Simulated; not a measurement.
# What GeP (F-43m) distorts into

Which phase does GeP (F-43m) fall into along its unstable mode, and how much energy does it gain?

Program: an electronic-structure code. Level of theory: DFT PBEsol, scalar-relativistic, plane waves, PAW; PAW set soft_1. Results are calculated unless marked as measured.

## 1. Starting point

Symmetry: F-43m, No. 216, cubic system. Conventional cell: a = 5.609 Å, b = 5.609 Å, c = 5.609 Å, α = 90.00°, β = 90.00°, γ = 90.00°. Nearest to Ge lie 4 P at 2.43 Å. Nearest to P lie 4 Ge at 2.43 Å. Farther neighbours are not listed.

## 2. Response at finite wavevector

The cell comes from relaxations at this level that are not shown. Stability and thermal properties need the whole zone. Linear response on a 4×4×4 q mesh gives force constants as far as a supercell of that size would.

Contents of input.yaml:

```yaml
crystal:
  lattice:
    - [0.0, 2.8042819931, 2.8042819931]
    - [2.8042819931, 0.0, 2.8042819931]
    - [2.8042819931, 2.8042819931, 0.0]
  atoms:
    - { symbol: Ge, position: [0.0, 0.0, 0.0] }
    - { symbol: P, position: [0.75, 0.75, 0.75] }
kpoints:
  mp_grid: { grid: [12, 12, 12] }
hamiltonian:
  xc: pbesol
  pseudopotentials: { kind: paw, paw: { folder: soft_1 }, xc_functional: pbe }
scf:
  occupations: { method: methfessel_paxton, width: 0.2 }
output:
  eigenvalues: true
phonons:
  method: dfpt
  qmesh: [4, 4, 4]
  temperatures: { t_max: 1000, t_step: 50 }
  qpath:
    path:
      - [[0.0, 0.0, 0.0], [-0.5, -0.5, 0.0], [-0.375, -0.375, 0.25]]
      - [[-0.375, 0.0, 0.375], [0.0, 0.0, 0.0], [0.0, 0.0, 0.5], [-0.5, -0.25, 0.25], [-0.5, -0.5, 0.0]]
    npoints: 10
```

The run is started by

```console
$ dft run input.yaml --threads 4 --pin off --max-ram 10240MiB --backend cpu --events-out ev --progress --plain --runs-dir out
```

Numbers of over 12 decimals in the logs are rounded to 6 here.

Log:

```text
Engine: dft, aarch64-unknown-linux-gnu
Pseudopotentials: kind: paw
Pseudopotential: Ge, paw, valence charge 14, recommended cutoff 420 eV (normal), soft_1/Ge.paw
Pseudopotential: P, paw, valence charge 5, recommended cutoff 420 eV (normal), soft_1/P.paw
Functional definition: PBEsol
  exchange = pbesol_x
  correlation = pbesol_c
Crystal: 2 atoms, lattice volume = 44.106 Å³
Basis set: ecut = 420 eV, 869 PW (Γ), exchange–correlation on 54×54×54 points (8 copies of the dense FFT grid, shifted against one another)
Bands: 14, of which v1, the nominal top of the filled ones, is band 10 counted from 1 (9 counted from 0)
Symmetry: 24 space group operations
k-points: 72 of 1728 (time reversal used)
Non-local potential: Ge, projectors of the file, l = 0: 2, l = 1: 2, l = 2: 3, l = 3: 1
Non-local potential: P, projectors of the file, l = 0: 2, l = 1: 2, l = 2: 1
PAW form: soft (Blöchl's): semilocal exchange-correlation on the pseudo side does not see the compensation charge
PAW frozen core: Ge, regenerated for the run's functional, and the local potential with it (the file was generated under x = pbe(κ = 0.804, μ = 0.219515), c = pbe(β = 0.066725))
PAW frozen core: P, regenerated for the run's functional, and the local potential with it (the file was generated under x = pbe(κ = 0.804, μ = 0.219515), c = pbe(β = 0.066725))
PAW one-centre angular grid: Ge, 590 points (default); XC on 64 Gauss nodes
PAW one-centre angular grid: P, 110 points (default); XC on 64 Gauss nodes
Initial density: superposition of atomic densities (chi_scale 0.1, normalization cell, long waves kept (reshape's long-wave potential 0.00 eV rms))
Initial wavefunctions: pseudopotential atomic-orbital guess
Functional: x = pbesol(κ = 0.804, μ = 0.123457), c = pbesol(β = 0.046)
SCF iter   1: F=—  HF=-4993.091384 eV  |F-HF|=—  |Δ(HF+E_count)|=         —  Δρ=2.97e-2  dr2=3.62e-1  ethr=3.10e-3  ⟨swp⟩=6.0  Hψ=6500  notcnv=0
preconditioner: auto → Kerker (q_TF=auto, 2.371 Å⁻¹)  [metal: Δε(μ)=0.008 eV  Ē_g=10.324 eV  σ=0.200 eV  W_gap=0.04  n_scr=14 (ndim 8)  ℏωp=16.8 eV  f_vac=0.000  D(μ)=2.10/eV (n_scr^D=14)]
SCF iter   2: F=—  HF=-4993.033750 eV  |F-HF|=—  |Δ(HF+E_count)|=   5.76e-2  S|Δr|=    0.00e0  Δρ=1.84e-2  dr2=1.42e-1  ethr=1.90e-3  ⟨swp⟩=1.0  Hψ=1585  notcnv=0
SCF iter   3: F=—  HF=-4992.996428 eV  |F-HF|=—  |Δ(HF+E_count)|=   3.73e-2  S|Δr|=    0.00e0  Δρ=2.30e-3  dr2=4.55e-3  ethr=7.47e-4  ⟨swp⟩=1.5  Hψ=1138  notcnv=0
SCF iter   4: F=—  HF=-4992.996466 eV  |F-HF|=—  |Δ(HF+E_count)|=   3.89e-5  S|Δr|=    0.00e0  Δρ=1.23e-3  dr2=9.41e-4  ethr=2.39e-5  ⟨swp⟩=2.0  Hψ=1610  notcnv=0
SCF iter   5: F=—  HF=-4992.996687 eV  |F-HF|=—  |Δ(HF+E_count)|=   2.20e-4  S|Δr|=    0.00e0  Δρ=6.01e-4  dr2=1.29e-4  ethr=4.95e-6  ⟨swp⟩=2.0  Hψ=1703  notcnv=0
SCF iter   6: F=—  HF=-4992.996612 eV  |F-HF|=—  |Δ(HF+E_count)|=   7.53e-5  S|Δr|=    0.00e0  Δρ=1.16e-4  dr2=3.08e-6  ethr=6.79e-7  ⟨swp⟩=2.0  Hψ=1706  notcnv=0
SCF iter   7: F=—  HF=-4992.996619 eV  |F-HF|=—  |Δ(HF+E_count)|=   7.85e-6  S|Δr|=    0.00e0  Δρ=2.55e-5  dr2=2.43e-7  ethr=1.62e-8  ⟨swp⟩=2.7  Hψ=1820  notcnv=0
SCF iter   8: F=—  HF=-4992.996618 eV  |F-HF|=—  |Δ(HF+E_count)|=   1.78e-6  S|Δr|=    0.00e0  Δρ=5.52e-6  dr2=1.89e-8  ethr=1.28e-9  ⟨swp⟩=2.3  Hψ=1377  notcnv=0
SCF iter   9: F=—  HF=-4992.996618 eV  |F-HF|=—  |Δ(HF+E_count)|=   7.43e-9  S|Δr|=    0.00e0  Δρ=1.77e-6  dr2=2.43e-9  ethr=9.95e-11  ⟨swp⟩=2.3  Hψ=1258  notcnv=0
SCF iter  10: F=—  HF=-4992.996618 eV  |F-HF|=—  |Δ(HF+E_count)|=   1.13e-9  S|Δr|=    0.00e0  Δρ=4.07e-7  dr2=4.36e-11  ethr=1.28e-11  ⟨swp⟩=2.8  Hψ=1685  notcnv=0
SCF iter  11: F=-4992.996618 eV  HF=-4992.996618 eV  |F-HF|=9.09e-13  |Δ(HF+E_count)|=  4.09e-11  S|Δr|=    0.00e0  Δρ=6.80e-8  dr2=1.51e-12  ethr=1.00e-12  ⟨swp⟩=7.3  Hψ=5139  notcnv=0
SCF 1 converged in 11 iterations: F = -4992.996618 eV  dr2 = 1.51e-12
  greatest PAW one-centre occupation: 0.998 electrons in one spin orbital (limit 2), on the Ge atom at site 0 (counted from 0), in its partial waves of l = 2
phonons: the bands overlap, so this run is a metal and interpolates without the dipole-dipole term. If the crystal is really an insulator or semiconductor, its LO-TO splitting is missing
NSCF: frozen V_eff on 72 k-points
NSCF: frozen V_eff on 163 k-points
DFPT response loops at q = (0, 0, 0) (fractional): preconditioner auto → Kerker (q_TF=auto, 2.371 Å⁻¹) (partly filled bands, converged f_vac=0.000); β = 1.00, the filter's whole step (`scf.mixing.beta` (0.50) is not read by the response loops under this deck's `scf.mixing.preconditioner`; to damp them name `kerker` or `kerker_dos`, under which they read `scf.mixing.beta`, and type it under 1.00, their step now; both keys bind the ground state too); Broyden in place of MSR1
NSCF: frozen V_eff on 1872 k-points
DFPT response loops at q = (0, 0, 0.25) (fractional): mixed as the last ones told, above
NSCF: frozen V_eff on 952 k-points
DFPT response loops at q = (0, 0, -0.5) (fractional): mixed as the last ones told, above
NSCF: frozen V_eff on 1020 k-points
DFPT response loops at q = (0, 0.25, 0.25) (fractional): mixed as the last ones told, above
NSCF: frozen V_eff on 3456 k-points
DFPT response loops at q = (0, 0.25, -0.5) (fractional): mixed as the last ones told, above
NSCF: frozen V_eff on 1872 k-points
DFPT response loops at q = (0, 0.25, -0.25) (fractional): mixed as the last ones told, above
NSCF: frozen V_eff on 560 k-points
DFPT response loops at q = (0, -0.5, -0.5) (fractional): mixed as the last ones told, above
NSCF: frozen V_eff on 1020 k-points
DFPT response loops at q = (0.25, -0.5, -0.25) (fractional): mixed as the last ones told, above
SCF converged after 11 iterations
Stability not checked: this state was not tested for a lower state beside it, because cold or Methfessel-Paxton smearing, or corrected tetrahedra, fill the levels in a way that the test cannot read (fill_not_monotonic; see scf.lower_state_search)
Free energy (F): -4992.996618 eV
Harris-Foulkes:  -4992.996618 eV  (|F-HF|=9.09e-13)
Internal energy: -4992.991858 eV  (E = F + TS)
E sigma→0 (E₀):  -4992.995428 eV
Entropy (-TS):   -0.004760 eV (-2.380 meV/atom)
Fermi energy:    7.821705 eV
--- Per-component energies (eV) ---
  E_band       = -163.526014
  E_kinetic    = 159.643917
  E_local      = -2453.471198  (includes V_loc(G=0)·N_el)
  E_nonlocal   = 250.565494
  E_hartree    = 1150.272532
  E_xc         = -142.659066
  E_vxc        = -125.334244  (∫ρ·V_xc dr)
  E_paw        = -2513.448531  (= ΣΔE_a)
  E_vpaw       = -295.475067  (= ΣTr[D̂ρ^β])
  E_aug_tail   = 0.000018  (compensation charges beyond the density's cutoff)
  E_ewald      = -1444.859058
  E_core_change = 0.964034  (= ΣΔE_core)
  E_smearing   = -0.004760  (= −TS)
  E_closure    = -0.000000  (closes the sum)
  Σ components = -4992.996618   (vs F -4992.996618, Δ=0.00e0)
--- Band table (eV; the first three rows and the last of 72) ---
  k-point 0: bands = [... 6 lower, 5.5142, 5.6647, 5.6647, 5.6647, 8.9333, 8.9333, 8.9333, 13.4870]
  k-point 1: bands = [... 6 lower, 4.2168, 5.5546, 5.5546, 6.5944, 9.0986, 9.0986, 9.1328, 13.8834]
  k-point 2: bands = [... 6 lower, 2.7740, 5.2992, 5.2992, 6.8644, 9.4767, 9.4767, 9.9532, 14.6314]
  k-point 71: bands = [... 6 lower, -1.8672, 2.4992, 2.5726, 9.7185, 10.4784, 10.8126, 11.4457, 16.0856]
--- Phonons (Γ-DFPT): 2 representative perturbations + reference (Σ response iterations 6) ---
  ASR residual: 1.183e-5 → 0.000e0 eV/Å²; symmetrization residual: 1.849e-6 eV/Å²
  ASR residual per site (eV/Å²): 1.18e-5 4.63e-6
  Γ frequencies (cm⁻¹): 0.00 0.00 0.00 245.91 245.91 245.91
--- Phonons (arbitrary-q DFPT): 8 irreducible q on the 4×4×4 mesh ---
  q = [0.0000, 0.0000, 0.0000] (star 1, of the zone-centre solve; hermiticity 7.66e-7, symmetrization 4.27e-12): -0.00 -0.00 0.00 245.91 245.91 245.91
  q = [0.0000, 0.0000, 0.2500] (star 8, 2 solved perturbations on 936 of 1728 k-point pairs; hermiticity 5.50e-7, symmetrization 1.56e-12): -115.50 -39.85 -39.85 202.64 259.12 259.12
  q = [0.0000, 0.0000, -0.5000] (star 4, 2 solved perturbations on 476 of 1728 k-point pairs; hermiticity 7.47e-7, symmetrization 1.30e-12): -21.48 -21.48 122.21 128.05 262.01 262.01
  q = [0.0000, 0.2500, 0.2500] (star 6, 4 solved perturbations in 1608 linear systems a pass and spin channel, the states on 510 of 1728 k-point pairs; hermiticity 4.95e-7, symmetrization 1.29e-12): -87.64 -62.88 -62.88 149.76 261.39 261.39
  q = [0.0000, 0.2500, -0.5000] (star 24, 4 solved perturbations in 5328 linear systems a pass and spin channel, the states on 1728 of 1728 k-point pairs; hermiticity 7.49e-7, symmetrization 5.48e-13): -100.30 -55.64 79.51 141.70 190.02 234.11
  q = [0.0000, 0.2500, -0.2500] (star 12, 4 solved perturbations in 2892 linear systems a pass and spin channel, the states on 936 of 1728 k-point pairs; hermiticity 7.40e-7, symmetrization 8.02e-13): -121.13 -66.96 -45.89 162.10 186.26 251.13
  q = [0.0000, -0.5000, -0.5000] (star 3, 4 solved perturbations in 886 linear systems a pass and spin channel, the states on 280 of 1728 k-point pairs; hermiticity 1.49e-6, symmetrization 1.38e-12): 46.72 46.72 132.30 159.33 232.49 232.49
  q = [0.2500, -0.5000, -0.2500] (star 6, 4 solved perturbations in 1544 linear systems a pass and spin channel, the states on 510 of 1728 k-point pairs; hermiticity 1.04e-6, symmetrization 1.34e-12): -120.20 -83.36 69.04 146.26 163.00 187.60
  sum rule: each row above includes the acoustic sum rule's correction from the zone centre's row sums; it moved no ω² by more than (0.21 cm⁻¹)²
  mesh force constants: q→R imaginary residual 6.76e-18; ASR residual 1.183e-5 → 0.000e0 eV/Å²; symmetrization residual 3.553e-15 eV/Å²
  interpolated dispersion: 62 rows × 6 modes
  density of states and harmonic sums: on the 20×20×20 q-mesh, interpolated from the force constants of a 4×4×4 supercell (no non-analytic term)
  largest difference from the sums on the solved wave vectors: F 1.43e-2 eV, S 1.51e-5 and C_V 3.29e-6 eV/K
  zero-point energy: 0.040242 eV/cell   skipped modes (ω ≤ 0): 600, of them read as no rigid motion or as one in doubt: 597 (2.343e0 modes/cell left out, lowest -121.13 cm⁻¹)   left out of the sums: 3.91e-1 of the cell's modes: C_V's classical limit lies that fraction below 3 k_B per atom; for a crystal, a wire or a layer, F and S can be off by more, and a phonons.interpolated_qmesh denser along its periods is the remedy for the sampling
```

Wall time 3.3 min (4 threads of Arm Neoverse V2, shared host); peak memory 2.5 GiB; 13 min of CPU time.

This step gave:

```yaml
volume_per_atom: 22.05 Å³
gap_on_the_k_mesh: 0 eV
sum_rule_residual_before_enforcement: 1.18e-5 eV/Å²
lowest_frequency_on_the_path: -122.7 cm⁻¹
point_group: -43m
highest_frequency_on_the_path_or_at_a_solved_wavevector: 264.1 cm⁻¹
highest_optical_mode_at_the_zone_centre_no_lo_to_term: 245.9 cm⁻¹
lowest_optical_zone_centre_mode: 245.9 cm⁻¹
lowest_mode_on_the_q_mesh_acoustic_modes_at_gamma_apart: -121.1 cm⁻¹
```

Frequencies (cm⁻¹) solved at each irreducible wavevector; negative means imaginary. Frequencies by wavevector, by row:

```tsv
q in reciprocal lattice units	star	mode 1	mode 2	mode 3	mode 4	mode 5	mode 6
0 0 0	1	0	0	0	245.9	245.9	245.9
0 0 0.25	8	-115.5	-39.9	-39.9	202.6	259.1	259.1
0 0 -0.5	4	-21.5	-21.5	122.2	128.1	262	262
0 0.25 0.25	6	-87.6	-62.9	-62.9	149.8	261.4	261.4
0 0.25 -0.5	24	-100.3	-55.6	79.5	141.7	190	234.1
0 0.25 -0.25	12	-121.1	-67	-45.9	162.1	186.3	251.1
0 -0.5 -0.5	3	46.7	46.7	132.3	159.3	232.5	232.5
0.25 -0.5 -0.25	6	-120.2	-83.4	69	146.3	163	187.6
```

Interpolated from a 4×4×4 q mesh. The phonon branches at the labelled points (cm⁻¹):

```tsv
point	branch 1	branch 2	branch 3	branch 4	branch 5	branch 6
Γ	0	0	0	246	246	246
halfway	-88	-63	-63	150	261	261
X	47	47	132	159	232	232
halfway	-18	-7	135	140	202	228
U	-70	-68	-19	145	160	227
jump to K	-70	-68	-19	145	160	227
halfway	-108	-72	-35	200	218	256
Γ	0	0	0	246	246	246
halfway	-116	-40	-40	203	259	259
L	-22	-22	122	128	262	262
halfway	-95	-74	53	134	195	230
W	-120	-83	69	146	163	188
halfway	-63	-43	123	144	191	210
X	47	47	132	159	232	232
```

The phonon branches as a text plot (rows in cm⁻¹):

```
    256 | *******            *********   ************
    240 |**      *****      *    *   *****         * *
    224 |  *          ******    * ***     *         * **      ***
    208 |              *        **         **        *  *    **
    192 |   *                  *             *        *  ****
    175 |    **         *    ***              *        **   **
    159 |            **  ******                *         ***   **
    143 |      **   *  ******                   *      ********
    127 |        *******                         ******       ***
    111 |         **    *                         **         *
     95 |                                       *   *       *
     79 |                                            *     *
     63 |        *       *                               **
     47 |           ***                        *      *        **
     30 |         **                                   *       *
     14 |                         ****                  *
     -2 |*             *         *    **
    -18 | *            *  *             **      ***           *
    -34 | *      *              *    *  * ******  **          *
    -50 |  *    *       *    ***    *              **        *
    -66 |   *****        ** *** * ***    *    *     ***     *
    -82 |    ***           **    *                   * ***** *
    -99 |                  *     ***      *  *        **    *
   -115 |                   *****          **           ****
         Γ           X  U|K            Γ         L        W     X
```

Symmetry leaves 8 wavevectors to solve. The lowest mode among them, the acoustic zeros apart, lies at q = (0, 0.25, -0.25) and is imaginary, 121.1i cm⁻¹, so the energy falls along it.

## 3. The mode frozen in, largest atomic shift 0 Å

The mode followed lies at q = (0.25, -0.5, -0.25) with frequency 120.2i cm⁻¹, one of the unstable modes though not the softest. At small amplitude the distorted cell has space group no. 121 by a symmetry search on the positions. The undistorted cell that holds it gives the zero of energy on the same k mesh.

System of this step: GeP. The structure is cubic, space group F-43m (No. 216). Conventional cell: a = 5.609 Å, b = 5.609 Å, c = 5.609 Å, α = 90.00°, β = 90.00°, γ = 90.00°. Nearest to Ge lie 4 P at 2.43 Å. Nearest to P lie 4 Ge at 2.43 Å. Farther neighbours are not listed.

input.yaml, the sections that differ from step 2:

```yaml
crystal:
  lattice:
    - [0.0, 0.0, -5.6085639862]
    - [5.6085639862, 0.0, 0.0]
    - [2.8042819931, -5.6085639862, -2.8042819931]
  atoms:
    - { symbol: Ge, position: [0.5, 0.5, 0.0] }
    - { symbol: Ge, position: [0.0, 0.0, 0.0] }
    - { symbol: Ge, position: [0.25, 0.75, 0.5] }
    - { symbol: Ge, position: [0.75, 0.25, 0.5] }
    - { symbol: P, position: [0.375, 0.375, 0.75] }
    - { symbol: P, position: [0.875, 0.875, 0.75] }
    - { symbol: P, position: [0.125, 0.625, 0.25] }
    - { symbol: P, position: [0.625, 0.125, 0.25] }
kpoints:
  mp_grid: { grid: [8, 8, 8] }
output:
  forces: true
  stress: true
  eigenvalues: true
# hamiltonian, scf: as in step 2
# phonons: removed
```

Log:

```text
[...]
Crystal: 8 atoms, lattice volume = 176.423 Å³
Basis set: ecut = 420 eV, 3467 PW (Γ), exchange–correlation on 80×80×96 points (8 copies of the dense FFT grid, shifted against one another)
Bands: 46, of which v1, the nominal top of the filled ones, is band 38 counted from 1 (37 counted from 0)
Symmetry: 32 space group operations
[...]
k-points: 59 of 512 (time reversal used)
[...]
k-point 0: bands = [... 34 lower, 5.6614, 5.6614, 5.6614, 7.1534, 7.2787, 8.9312, 8.9314, 8.9314, ... 4 higher]
  k-point 1: bands = [... 34 lower, 5.4750, 5.4750, 6.6614, 7.0504, 7.5293, 8.7766, 9.0864, 9.0864, ... 4 higher]
  k-point 2: bands = [... 34 lower, 5.0461, 5.0461, 7.0483, 7.5778, 7.9526, 8.1515, 8.1515, 8.3150, ... 4 higher]
  k-point 58: bands = [... 34 lower, 4.5489, 4.5489, 7.3734, 7.3734, 7.3734, 7.3734, 10.0484, 10.0484, ... 4 higher]
[key lines of the parts left out:]
SCF converged after 8 iterations
Free energy (F): -19972.003318 eV
Fermi energy:    7.830588 eV
P = ⅓ Tr σ = -0.1547 GPa (-1.547 kbar)
```

The job ended after 8.5 s (4 threads; peak memory 0.66 GiB).

Numbers from this step:

```yaml
pressure: -0.1547 GPa
energy_from_the_undistorted_cell: 0 meV/atom
```

The run ends at a pressure of -0.15 GPa.

## 4. The mode frozen in, largest atomic shift 0.22 Å

The atoms are moved along the unstable eigenvector, the largest shift by 0.22 Å, with the cell fixed.

input.yaml, the sections that differ from step 3:

```yaml
crystal:
  lattice:
    - [0.0, 0.0, -5.6085639862]
    - [5.6085639862, 0.0, 0.0]
    - [2.8042819931, -5.6085639862, -2.8042819931]
  atoms:
    - { symbol: Ge, position: [0.4926963318, 0.5073036682, 0.0] }
    - { symbol: Ge, position: [0.0073036682, -0.0073036682, 0.0] }
    - { symbol: Ge, position: [0.2573036682, 0.7573036682, 0.5] }
    - { symbol: Ge, position: [0.7426963318, 0.2426963318, 0.5] }
    - { symbol: P, position: [0.375, 0.375, 0.75] }
    - { symbol: P, position: [0.875, 0.875, 0.75] }
    - { symbol: P, position: [0.1053871365, 0.6053871365, 0.289225727] }
    - { symbol: P, position: [0.6446128635, 0.1446128635, 0.210774273] }
# kpoints, hamiltonian, scf, output: as in step 3
```

Log:

```text
[...]
Crystal: 8 atoms, lattice volume = 176.423 Å³
Basis set: ecut = 420 eV, 3467 PW (Γ), exchange–correlation on 80×80×96 points (8 copies of the dense FFT grid, shifted against one another)
Bands: 46, of which v1, the nominal top of the filled ones, is band 38 counted from 1 (37 counted from 0)
Symmetry: 8 space group operations
[...]
k-points: 59 of 512 (time reversal used)
[...]
k-point 0: bands = [... 34 lower, 5.7031, 5.7031, 5.7231, 7.1377, 7.2187, 8.7462, 8.7462, 8.9153, ... 4 higher]
  k-point 1: bands = [... 34 lower, 5.5163, 5.5163, 6.6637, 7.0291, 7.4631, 8.7443, 8.7443, 8.7590, ... 4 higher]
  k-point 2: bands = [... 34 lower, 5.0882, 5.0882, 7.0264, 7.4206, 7.8137, 8.0793, 8.0793, 8.3274, ... 4 higher]
  k-point 58: bands = [... 34 lower, 4.6265, 4.6274, 7.3575, 7.3686, 7.3744, 7.3744, 9.7565, 9.8316, ... 4 higher]
[key lines of the parts left out:]
SCF converged after 9 iterations
Free energy (F): -19972.032751 eV
Fermi energy:    7.789988 eV
P = ⅓ Tr σ = -0.2841 GPa (-2.841 kbar)
```

Elapsed: 10 s, on 4 threads; peak memory 0.66 GiB; 39 s of CPU time.

Numbers from this step:

```yaml
pressure: -0.2841 GPa
energy_from_the_undistorted_cell: -4.321 meV/atom
```

The energy, extrapolated to zero smearing, is -4.32 meV/atom against the undistorted cell.

The run ends at a pressure of -0.28 GPa, with forces up to 0.33 eV/Å.

## 5. Energy along the mode, all amplitudes (two of the runs are shown above)

An imaginary frequency means negative curvature, so the energy should fall and then rise again as anharmonic terms take over.

Numbers from this step:

```yaml
depth_at_the_lowest_point_sampled: 4.321 meV/atom
largest_atomic_shift_at_that_point: 0.22 Å
```

The energy from the parent by largest atomic shift:

```tsv
largest atomic shift (Å)	energy from the parent (meV/atom)
0.000	0
0.040	-0.477
0.080	-1.69
0.140	-3.76
0.220	-4.32
0.320	1.72
0.450	21.9
```

Displacement at unit largest shift by atom:

```tsv
atom	x (Å)	y (Å)	z (Å)	size
Ge1	0.19	0.00	0.19	0.26
Ge2	-0.19	0.00	-0.19	0.26
Ge3	0.19	0.00	-0.19	0.26
Ge4	-0.19	0.00	0.19	0.26
P5	0.00	0.00	0.00	0.00
P6	0.00	0.00	0.00	0.00
P7	0.00	-1.00	0.00	1.00
P8	0.00	1.00	0.00	1.00
```

The lowest of the steps tried is at 0.22 Å, 4.32 meV/atom below the parent; the bottom of the well need not coincide with a step.

(Part 1 of 3 ends here.)

[Logs are printed without paths, hosts, clocks, repeated set-up lines and the standing remarks that a program may print on its own settings, such as how far it seeks lower states.]

[Hosts, paths, dates, database ids (printed as entryN), source tags and the programs' standing remarks are cut or masked in the printed files.]
